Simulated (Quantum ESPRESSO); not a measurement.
# Angle-resolved view of the (111) face of bcc Li (12-atom slab), part 6 of 8

How far below the vacuum do the levels of the (111) face of bcc Li (12-atom slab) lie, and where along the normal do they sit?

Quantum ESPRESSO 7.5; DFT, LDA, plane waves, ultrasoft GBRV pseudopotentials, scalar-relativistic.

So far. Step 2 (The crystal that the slab is cut from: self-consistent …): The run ends at a pressure of -1.56 GPa. Step 4 (Projected DOS and spectra): At the Fermi level the DOS is 0.51 states/eV a cell, and on the broadened curves Li 2p holds 90 % of the total there.

### Step 8. Bands by layer

The bands are solved at chosen points on the fixed potential, and their plane-wave coefficients give each state's share by layer.

bands.in reads:

```
&control
  calculation = 'bands'
  prefix = 'pes'
  outdir = './tmp'
  pseudo_dir = './pp'
  verbosity = 'high'
/
&system
  ibrav = 0
  nat = 12
  ntyp = 1
  ecutwfc = 40.0
  ecutrho = 200.0
  occupations = 'smearing'
  nbnd = 35
  smearing = 'fd'
  degauss = 0.00367
/
&electrons
  conv_thr = 1.2e-08
  mixing_beta = 0.3
  electron_maxstep = 120
  mixing_mode = 'local-TF'
  diago_full_acc = .true.
/
ATOMIC_SPECIES
Li 6.9400 li_lda_v1.4.uspp.F.UPF
CELL_PARAMETERS angstrom
 4.962899560 0.000000000 0.000000000
 2.481449780 4.297995090 0.000000000
 0.000000000 0.000000000 24.143523710
ATOMIC_POSITIONS crystal
Li 0.000000000 0.000000000 0.723893440
Li 0.333333330 0.333333330 0.677872140
Li 0.666666670 0.666666670 0.649132780
Li 0.000000000 0.000000000 0.603535640
Li 0.333333330 0.333333330 0.562939090
Li 0.666666670 0.666666670 0.520979700
Li 0.000000000 0.000000000 0.479020300
Li 0.333333330 0.333333330 0.437060910
Li 0.666666670 0.666666670 0.396464360
Li 0.000000000 0.000000000 0.350867220
Li 0.333333330 0.333333330 0.322127860
Li 0.666666670 0.666666670 0.276106560
K_POINTS crystal
38
 -0.33333333 0.33333333 0.00000000 1
 -0.37500000 0.31250000 0.00000000 1
 -0.41666667 0.29166667 0.00000000 1
 -0.45833333 0.27083333 0.00000000 1
 0.50000000 0.25000000 0.00000000 1
 0.45833333 0.22916667 0.00000000 1
 ! [... 30 more points ...]
 -0.37500000 0.25000000 0.00000000 1
 -0.35416667 0.29166667 0.00000000 1
```

The run is started by

```bash
$ OMP_NUM_THREADS=1 mpirun -n 8 pw.x -nk 8 -in bands.in > bands.out
```

The program printed:

```text
[banner, memory and clock lines left out]
Program PWSCF v.7.5 starts

          URL

     Atomic positions and unit cell read from directory:
     ./tmp/pes.save/

     Message from routine setup:
     using ibrav=0 with symmetry is DISCOURAGED, use correct ibrav instead

     G-vector sticks info

     bravais-lattice index     =            0
     lattice parameter (alat)  =       9.3785  a.u.
     unit-cell volume          =    3475.3509 (a.u.)^3
     number of atoms/cell      =           12
     number of atomic types    =            1
     number of electrons       =        36.00
     number of Kohn-Sham states=           35
     kinetic-energy cutoff     =      40.0000  Ry
     charge density cutoff     =     200.0000  Ry
     Exchange-correlation=  SLA  PZ   NOGX NOGC
                           (   1   1   0   0   0   0   0)

     celldm(1)=   9.378521  celldm(2)=   0.000000  celldm(3)=   0.000000
     celldm(4)=   0.000000  celldm(5)=   0.000000  celldm(6)=   0.000000

     crystal axes: (cart. coord. in units of alat)
               a(1) = (   1.000000   0.000000   0.000000 )
               a(2) = (   0.500000   0.866025   0.000000 )
               a(3) = (   0.000000   0.000000   4.864802 )

     reciprocal axes: (cart. coord. in units 2 pi/alat)
               b(1) = (  1.000000 -0.577351  0.000000 )
               b(2) = (  0.000000  1.154701  0.000000 )
               b(3) = (  0.000000  0.000000  0.205558 )

     PseudoPot. # 1 for Li read from file:
     ./pp/li_lda_v1.4.uspp.F.UPF
     Pseudo is Ultrasoft, Zval =  3.0
     Generated by new atomic code, or converted to UPF format
     Using radial grid of  751 points,  5 beta functions with:
                l(1) =   0
                l(2) =   0
                l(3) =   0
                l(4) =   1
                l(5) =   1
     Q(r) pseudized with 10 coefficients,  rinner =    1.150   1.150   1.150

     atomic species   valence    mass     pseudopotential
     Li                3.00     6.94000     Li( 1.00)

     12 Sym. Ops., with inversion, found ( 6 have fractional translation)

                                    s                        frac. trans.

      isym =  1     identity

 cryst.   s( 1) = (     1          0          0      )
                  (     0          1          0      )
                  (     0          0          1      )

 cart.    s( 1) = (  1.0000000  0.0000000  0.0000000 )
                  (  0.0000000  1.0000000  0.0000000 )
                  (  0.0000000  0.0000000  1.0000000 )

      isym =  2     180 deg rotation - cart. axis [1,0,0]

 cryst.   s( 2) = (     1          0          0      )    f =(  0.3333333 )
                  (     1         -1          0      )       (  0.3333333 )
                  (     0          0         -1      )       (  0.0000000 )

 cart.    s( 2) = (  1.0000000  0.0000000  0.0000000 )    f =(  0.5000000 )
                  (  0.0000000 -1.0000000  0.0000000 )       (  0.2886750 )
                  (  0.0000000  0.0000000 -1.0000000 )       (  0.0000000 )

      isym =  3     120 deg rotation - cryst. axis [0,0,1]

 cryst.   s( 3) = (    -1          1          0      )
                  (    -1          0          0      )
                  (     0          0          1      )

 cart.    s( 3) = ( -0.5000000 -0.8660258  0.0000000 )
                  (  0.8660250 -0.5000000  0.0000000 )
                  (  0.0000000  0.0000000  1.0000000 )

      isym =  4     120 deg rotation - cryst. axis [0,0,-1]

 cryst.   s( 4) = (     0         -1          0      )
                  (     1         -1          0      )
                  (     0          0          1      )

 cart.    s( 4) = ( -0.5000000  0.8660258  0.0000000 )
                  ( -0.8660250 -0.5000000  0.0000000 )
                  (  0.0000000  0.0000000  1.0000000 )

      isym =  5     180 deg rotation - cryst. axis [0,1,0]

 cryst.   s( 5) = (     0         -1          0      )    f =(  0.3333333 )
                  (    -1          0          0      )       (  0.3333333 )
                  (     0          0         -1      )       (  0.0000000 )

 cart.    s( 5) = ( -0.5000000 -0.8660258  0.0000000 )    f =(  0.5000000 )
                  ( -0.8660250  0.5000000  0.0000000 )       (  0.2886750 )
                  (  0.0000000  0.0000000 -1.0000000 )       (  0.0000000 )

      isym =  6     180 deg rotation - cryst. axis [1,1,0]

 cryst.   s( 6) = (    -1          1          0      )    f =(  0.3333333 )
                  (     0          1          0      )       (  0.3333333 )
                  (     0          0         -1      )       (  0.0000000 )

 cart.    s( 6) = ( -0.5000000  0.8660258  0.0000000 )    f =(  0.5000000 )
                  (  0.8660250  0.5000000  0.0000000 )       (  0.2886750 )
                  (  0.0000000  0.0000000 -1.0000000 )       (  0.0000000 )

      isym =  7     inversion

 cryst.   s( 7) = (    -1          0          0      )    f =(  0.3333333 )
                  (     0         -1          0      )       (  0.3333333 )
                  (     0          0         -1      )       (  0.0000000 )

 cart.    s( 7) = ( -1.0000000  0.0000000  0.0000000 )    f =(  0.5000000 )
                  (  0.0000000 -1.0000000  0.0000000 )       (  0.2886750 )
                  (  0.0000000  0.0000000 -1.0000000 )       (  0.0000000 )

      isym =  8     inv. 180 deg rotation - cart. axis [1,0,0]

 cryst.   s( 8) = (    -1          0          0      )
                  (    -1          1          0      )
                  (     0          0          1      )

 cart.    s( 8) = ( -1.0000000  0.0000000  0.0000000 )
                  (  0.0000000  1.0000000  0.0000000 )
                  (  0.0000000  0.0000000  1.0000000 )

      isym =  9     inv. 120 deg rotation - cryst. axis [0,0,1]

 cryst.   s( 9) = (     1         -1          0      )    f =(  0.3333333 )
                  (     1          0          0      )       (  0.3333333 )
                  (     0          0         -1      )       (  0.0000000 )

 cart.    s( 9) = (  0.5000000  0.8660258  0.0000000 )    f =(  0.5000000 )
                  ( -0.8660250  0.5000000  0.0000000 )       (  0.2886750 )
                  (  0.0000000  0.0000000 -1.0000000 )       (  0.0000000 )

      isym = 10     inv. 120 deg rotation - cryst. axis [0,0,-1]

 cryst.   s(10) = (     0          1          0      )    f =(  0.3333333 )
                  (    -1          1          0      )       (  0.3333333 )
                  (     0          0         -1      )       (  0.0000000 )

 cart.    s(10) = (  0.5000000 -0.8660258  0.0000000 )    f =(  0.5000000 )
                  (  0.8660250  0.5000000  0.0000000 )       (  0.2886750 )
[...]
k(   31) = (   0.5000000   0.0000000   0.0000000), wk =   0.0526316
        k(   32) = (  -0.4791667   0.0416667   0.0000000), wk =   0.0526316
        k(   33) = (  -0.4583333   0.0833333   0.0000000), wk =   0.0526316
        k(   34) = (  -0.4375000   0.1250000   0.0000000), wk =   0.0526316
        k(   35) = (  -0.4166667   0.1666667   0.0000000), wk =   0.0526316
        k(   36) = (  -0.3958333   0.2083333   0.0000000), wk =   0.0526316
        k(   37) = (  -0.3750000   0.2500000   0.0000000), wk =   0.0526316
        k(   38) = (  -0.3541667   0.2916667   0.0000000), wk =   0.0526316

     Dense  grid:   165769 G-vectors     FFT dimensions: (  45,  45, 216)

     Smooth grid:   118737 G-vectors     FFT dimensions: (  45,  45, 192)

     Dynamical RAM for                 wfc:       7.93 MB

     Dynamical RAM for     wfc (w. buffer):       7.93 MB

     Dynamical RAM for           str. fact:       2.53 MB

     Dynamical RAM for           local pot:       0.00 MB

     Dynamical RAM for          nlocal pot:      24.47 MB

     Dynamical RAM for                qrad:       0.49 MB

     Dynamical RAM for          rho,v,vnew:      17.60 MB

     Dynamical RAM for           G-vectors:      10.39 MB

     Dynamical RAM for          h,s,v(r/c):       0.22 MB

     Dynamical RAM for          <psi|beta>:       0.06 MB

     Dynamical RAM for                 psi:      15.86 MB

     Dynamical RAM for                hpsi:      15.86 MB

     Dynamical RAM for                spsi:      15.86 MB

     Dynamical RAM for      wfcinit/wfcrot:      15.89 MB

     Dynamical RAM for           addusdens:      22.45 MB

     The potential is recalculated from file :
     ./tmp/pes.save/charge-density

     negative rho (up, down):  1.161E-06 0.000E+00
     Starting wfcs are   60 randomized atomic wfcs

     Band Structure Calculation
     Davidson diagonalization with overlap

     Computing kpt #:     1  of     5 on this pool

     Computing kpt #:     2  of     5 on this pool

     Computing kpt #:     3  of     5 on this pool

     Computing kpt #:     4  of     5 on this pool
     c_bands:  2 eigenvalues not converged

     Computing kpt #:     5  of     5 on this pool

     ethr =  3.33E-11,  avg # of iterations = 89.1

     End of band structure calculation

          k =-0.3333 0.5774 0.0000 ( 14826 PWs)   bands (ev):

   -47.8114 -47.8114 -47.0465 -47.0465 -46.8047 -46.8037 -46.8037 -46.8012
   -46.7853 -46.7853 -46.6637 -46.6637  -2.3980  -2.3980  -2.3952  -1.9995
    -1.9995  -1.9778  -1.2128  -1.2128  -1.1747  -0.3504  -0.3504  -0.0157
     0.3496   1.3008   1.3008   2.6679   2.6679   3.1239   3.5921   3.5921
     3.6409   4.2634   4.5504

          k =-0.3750 0.5774 0.0000 ( 14848 PWs)   bands (ev):

   -47.8114 -47.8114 -47.0465 -47.0465 -46.8047 -46.8037 -46.8037 -46.8012
   -46.7857 -46.7849 -46.6637 -46.6637  -2.6312  -2.2910  -2.2679  -2.2056
    -1.8792  -1.8555  -1.4315  -1.0929  -1.0537  -0.5096  -0.2491   0.0448
     0.3436   1.2845   1.3316   2.5801   2.7646   3.1647   3.3320   3.7438
     3.7646   4.1248   4.3163

          k =-0.4167 0.5774 0.0000 ( 14874 PWs)   bands (ev):

   -47.8114 -47.8114 -47.0465 -47.0465 -46.8048 -46.8037 -46.8037 -46.8012
   -46.7861 -46.7844 -46.6637 -46.6637  -2.8540  -2.4580  -2.1248  -2.1176
    -1.7811  -1.7112  -1.6105  -0.9709  -0.9070  -0.6937  -0.1882   0.1590
     0.3537   1.3132   1.3389   2.5171   2.8924   3.0832   3.2553   3.8631
     3.8709   3.9029   4.0910

          k =-0.4583 0.5774 0.0000 ( 14845 PWs)   bands (ev):

   -47.8114 -47.8114 -47.0465 -47.0465 -46.8049 -46.8037 -46.8037 -46.8012
   -46.7865 -46.7840 -46.6637 -46.6637  -3.0633  -2.6649  -1.9706  -1.9615
    -1.8984  -1.5522  -1.5412  -0.9664  -0.7491  -0.7477  -0.2035   0.2864
     0.4286   1.3181   1.3774   2.5153   2.8623   3.0449   3.3681   3.6214
     3.7233   4.0414   4.1006

          k = 0.5000 0.0000 0.0000 ( 14825 PWs)   bands (ev):

[...]
3.5274   3.9075   3.9504

          k = 0.4583 0.0000 0.0000 ( 14821 PWs)   bands (ev):

[...]
3.6230   3.6983   3.7411

          k = 0.4167-0.0000 0.0000 ( 14839 PWs)   bands (ev):

[...]
3.5368   3.6702   3.6923

          k = 0.3750 0.0000 0.0000 ( 14857 PWs)   bands (ev):

[...]
3.3406   3.5872   3.6955

          k = 0.3333 0.0000 0.0000 ( 14861 PWs)   bands (ev):

[...]
3.2101   3.4339   3.5651

          k = 0.2917-0.0000 0.0000 ( 14877 PWs)   bands (ev):

[...]
3.2717   3.3961   3.4606

          k = 0.2500 0.0000 0.0000 ( 14891 PWs)   bands (ev):

[...]
3.1062   3.4802   3.5387

          k = 0.2083 0.0000 0.0000 ( 14911 PWs)   bands (ev):

[...]
2.9341   3.5599   3.6053

          k = 0.1667-0.0000 0.0000 ( 14919 PWs)   bands (ev):

[...]
2.8597   3.4839   3.5388

          k = 0.1250 0.0000 0.0000 ( 14905 PWs)   bands (ev):

[...]
3.0385   3.4109   3.4397

          k = 0.0833 0.0000 0.0000 ( 14897 PWs)   bands (ev):

[...]
3.0795   3.3131   3.4569

          k = 0.0417-0.0000 0.0000 ( 14879 PWs)   bands (ev):

[...]
2.9106   3.2255   3.5176

          k = 0.0000 0.0000 0.0000 ( 14875 PWs)   bands (ev):

[...]
k = 0.0357-0.0206 0.0000 ( 14867 PWs)   bands (ev):

[...]
k = 0.0714-0.0412 0.0000 ( 14911 PWs)   bands (ev):

[...]
k = 0.1071-0.0619 0.0000 ( 14899 PWs)   bands (ev):

[...]
k = 0.1429-0.0825 0.0000 ( 14917 PWs)   bands (ev):

[...]
k = 0.1786-0.1031 0.0000 ( 14890 PWs)   bands (ev):

[...]
k = 0.2143-0.1237 0.0000 ( 14886 PWs)   bands (ev):

[...]
k = 0.2500-0.1443 0.0000 ( 14870 PWs)   bands (ev):

[...]
k = 0.2857-0.1650 0.0000 ( 14878 PWs)   bands (ev):

[...]
k = 0.3214-0.1856 0.0000 ( 14834 PWs)   bands (ev):

[...]
k = 0.3571-0.2062 0.0000 ( 14814 PWs)   bands (ev):

[...]
k = 0.3929-0.2268 0.0000 ( 14826 PWs)   bands (ev):

[...]
k = 0.4286-0.2474 0.0000 ( 14824 PWs)   bands (ev):

[...]
k = 0.4643-0.2681 0.0000 ( 14828 PWs)   bands (ev):

[...]
k = 0.5000-0.2887 0.0000 ( 14826 PWs)   bands (ev):

[...]
3.1623   3.5885   3.6199

          k =-0.4792 0.3248 0.0000 ( 14824 PWs)   bands (ev):

[...]
3.1598   3.5743   3.6145

          k =-0.4583 0.3608 0.0000 ( 14824 PWs)   bands (ev):

[...]
3.1212   3.5311   3.6877

          k =-0.4375 0.3969 0.0000 ( 14798 PWs)   bands (ev):

[...]
3.2478   3.6132   3.7827

          k =-0.4167 0.4330 0.0000 ( 14802 PWs)   bands (ev):

[...]
3.4286   3.7896   3.8005

          k =-0.3958 0.4691 0.0000 ( 14810 PWs)   bands (ev):

[...]
3.6122   3.6689   4.0293

          k =-0.3750 0.5052 0.0000 ( 14832 PWs)   bands (ev):

   -47.8114 -47.8114 -47.0465 -47.0465 -46.8048 -46.8037 -46.8037 -46.8012
   -46.7860 -46.7846 -46.6637 -46.6637  -2.6075  -2.6072  -2.2166  -2.1987
    -1.8871  -1.5374  -1.4100  -1.3720  -0.7167  -0.5401  -0.3878   0.2604
     0.3116   1.2368   1.4114   2.6179   2.6867   3.2233   3.3660   3.4273
     3.8583   3.9371   4.2071

          k =-0.3542 0.5413 0.0000 ( 14840 PWs)   bands (ev):

   -47.8114 -47.8114 -47.0465 -47.0465 -46.8047 -46.8037 -46.8037 -46.8012
   -46.7857 -46.7849 -46.6637 -46.6637  -2.5096  -2.5094  -2.1723  -2.0998
    -2.0889  -1.7516  -1.3172  -1.3073  -0.9538  -0.4576  -0.3245   0.0741
     0.3393   1.2628   1.3523   2.6146   2.7104   3.1771   3.4546   3.4897
     3.8989   4.1612   4.3246

     XML data file, pseudopotentials, collected wavefunctions

                                        0.00s GPU  (     496 calls)
```

Elapsed: 3.3 min, on 8 MPI ranks of Arm Neoverse N1, shared host; 26 min of CPU time.

A(k,E), total over k along the path and E. Zero: Fermi level.

Ten even steps from '0' (0.0 eV⁻¹) to '9' (9.0 eV⁻¹), each cell a mean:
```
000000134677367544554444420000
001112322368987543222222221110
333222223325763223432222222233
111232232454235432123333322111
333112334520001444332222232233
432343354211111233343433323434
245335641000000013433334444222
433564101111111110133221124544
556411111100000011122322222345
542111000111111100012333344555
012210111110001111111233333210
000122210011111001122100000000
000001122222122222210000000000
000000000111111110000000000000
000000000000000000000000000000
000000000000000000000000000000
000000000000000000000000000000
000000000000000000000000000000
000000000000000000000000000000
000000000000000000000000000000
000000000000000000000000000000
000000000000000000000000000000
```
Columns: k along the path (Å⁻¹) from 0 to 2.00; rows upwards: E (eV) from -7.7 to 3.49.

A(k,E), top over k along the path and E. Zero: Fermi level.

Ten even steps from '_' (0.00 eV⁻¹) to '@' (2.43 eV⁻¹), each cell a mean:
```
____..______..::--==++##==**##==----====----------..________
......::::--==--::--++**@@##**++==--::::::::::::::--::::....
++++====--------==----++++++==----==++==--------::::--====++
......------------==++--::--++++==--::::==========--::......
====--::..::----++==::______..--========----::::--------====
==--::==++--====--::::::::::::::::------======--------==--==
::==++----++++--....____________..--==--------========::::::
==----++++--..__....::::::::::....__..::--::::....::==++====
++++++--............__________..........::--::----::::::==++
----::..::....____..............______..::::--============--
____..::......::::......____......::......::::::::::....____
________..::::....__............__....::....________________
____________....::::::::::::::::::....______________________
______________________......________________________________
____________________________________________________________
____________________________________________________________
____________________________________________________________
____________________________________________________________
____________________________________________________________
____________________________________________________________
____________________________________________________________
____________________________________________________________
```
Columns: k along the path (Å⁻¹) from 0 to 2.00; rows upwards: E (eV) from -7.7 to 3.49.

A(k,E), middle over k along the path and E. Zero: Fermi level.

Ten even steps from '0' (0.00 eV⁻¹) to '9' (2.92 eV⁻¹), each cell a mean:
```
000000024675356544566666630000
000001221368787543222333210000
000012113215962223332111111000
001221232255246422122333211100
222112324630002553322211222222
432443356211111244453332223444
356324741000000013323445654333
533576200111111100243332236655
457621111100000011223323332344
962121100111111100012433333579
123210111111001111111146655311
000232110011111001113310000000
000001333211111223320000000000
000000001223332210000000000000
000000000000000000000000000000
000000000000000000000000000000
000000000000000000000000000000
000000000000000000000000000000
000000000000000000000000000000
000000000000000000000000000000
000000000000000000000000000000
000000000000000000000000000000
```
Columns: k along the path (Å⁻¹) from 0 to 2.00; rows upwards: E (eV) from -7.7 to 3.49.

(Part 6 of 8 ends here.)

[Logs are printed without paths, hosts, clocks, repeated set-up lines and the standing remarks that a program may print on its own settings, such as how far it seeks lower states.]

[Hosts, paths, dates, database ids (printed as entryN), source tags and the programs' standing remarks are cut or masked in the printed files.]

[Maps of the electrostatic potential energy from the unnamed code leave out the sawtooth potential of an applied field or a dipole correction, so their vacuum need not be flat; work functions include it.]
